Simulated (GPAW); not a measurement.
Two runs on MgO (Fm-3m).

It takes space group Fm-3m (No. 225, cubic). The conventional cell has a = 4.194 Å, b = 4.194 Å, c = 4.194 Å, α = 90.00°, β = 90.00°, γ = 90.00°. Nearest to Mg lie 6 O at 2.10 Å. Nearest to O lie 6 Mg at 2.10 Å. Farther neighbours and most contacts between anions are not listed.

```xyz
2
Lattice="0.0000 2.0970 2.0970 2.0970 0.0000 2.0970 2.0970 2.0970 0.0000" Properties=species:S:1:pos:R:3 pbc="T T T"
Mg    0.0000    0.0000    0.0000
O     2.0970    2.0970    2.0970
```

The cell and positions are those that the Materials Project relaxed with its own functionals (PBE, PBE+U or r2SCAN), kept fixed.

The first (GPAW, G0W0 on PBE, PAW, 8×8×8 mesh, 96 bands, screening to 175 eV, Godby-Needs plasmon pole) moved the gap on the mesh from 4.89 eV to 7.36 eV.

**Question.** What gap does the second give (GPAW, G0W0 with rALDA vertex on PBE, PAW, 8×8×8 mesh, 45 bands, screening to 105 eV, Godby-Needs plasmon pole)?

7.25 eV, that is −0.11 eV from the first. 

These stock PAW sets were not made for GW.

In the G0W0 with rALDA vertex run levels were corrected at 1 k point alone, so a gap called «on the mesh» is the least over those, and an edge elsewhere would be missed.

Wall times in the study that this comes from, which may hold more runs than are used here (GPAW, PBE, MgO, 2 atoms, k-mesh 8×8×8, cutoff 600 eV), all on 8 MPI ranks of Intel Xeon 6975P-C (Granite Rapids), shared host:

| run | bands | screening cutoff | frequencies | wall time |
| --- | --- | --- | --- | --- |
| states at fixed density | 106 | – | – | 4.1 s |
| GW | 96 | 175 eV | plasmon pole | 2.1 min |
| GW | 45 | 105 eV | plasmon pole | 33 s |

Each time is that of one step. Some steps read the files of earlier runs, which need not all be listed here.

[Paths, hosts, dates, memory and timing lines, banners, echoed tables and standing remarks are left out of the program output.]

[Logs are printed without paths, hosts, clocks, repeated set-up lines and the standing remarks that a program may print on its own settings, such as how far it seeks lower states.]

[Runs of the session that timed out or met a known fault of the program may be left out.]

[Hosts, paths, dates, database ids (printed as entryN), source tags and the programs' standing remarks are cut or masked in the printed files.]
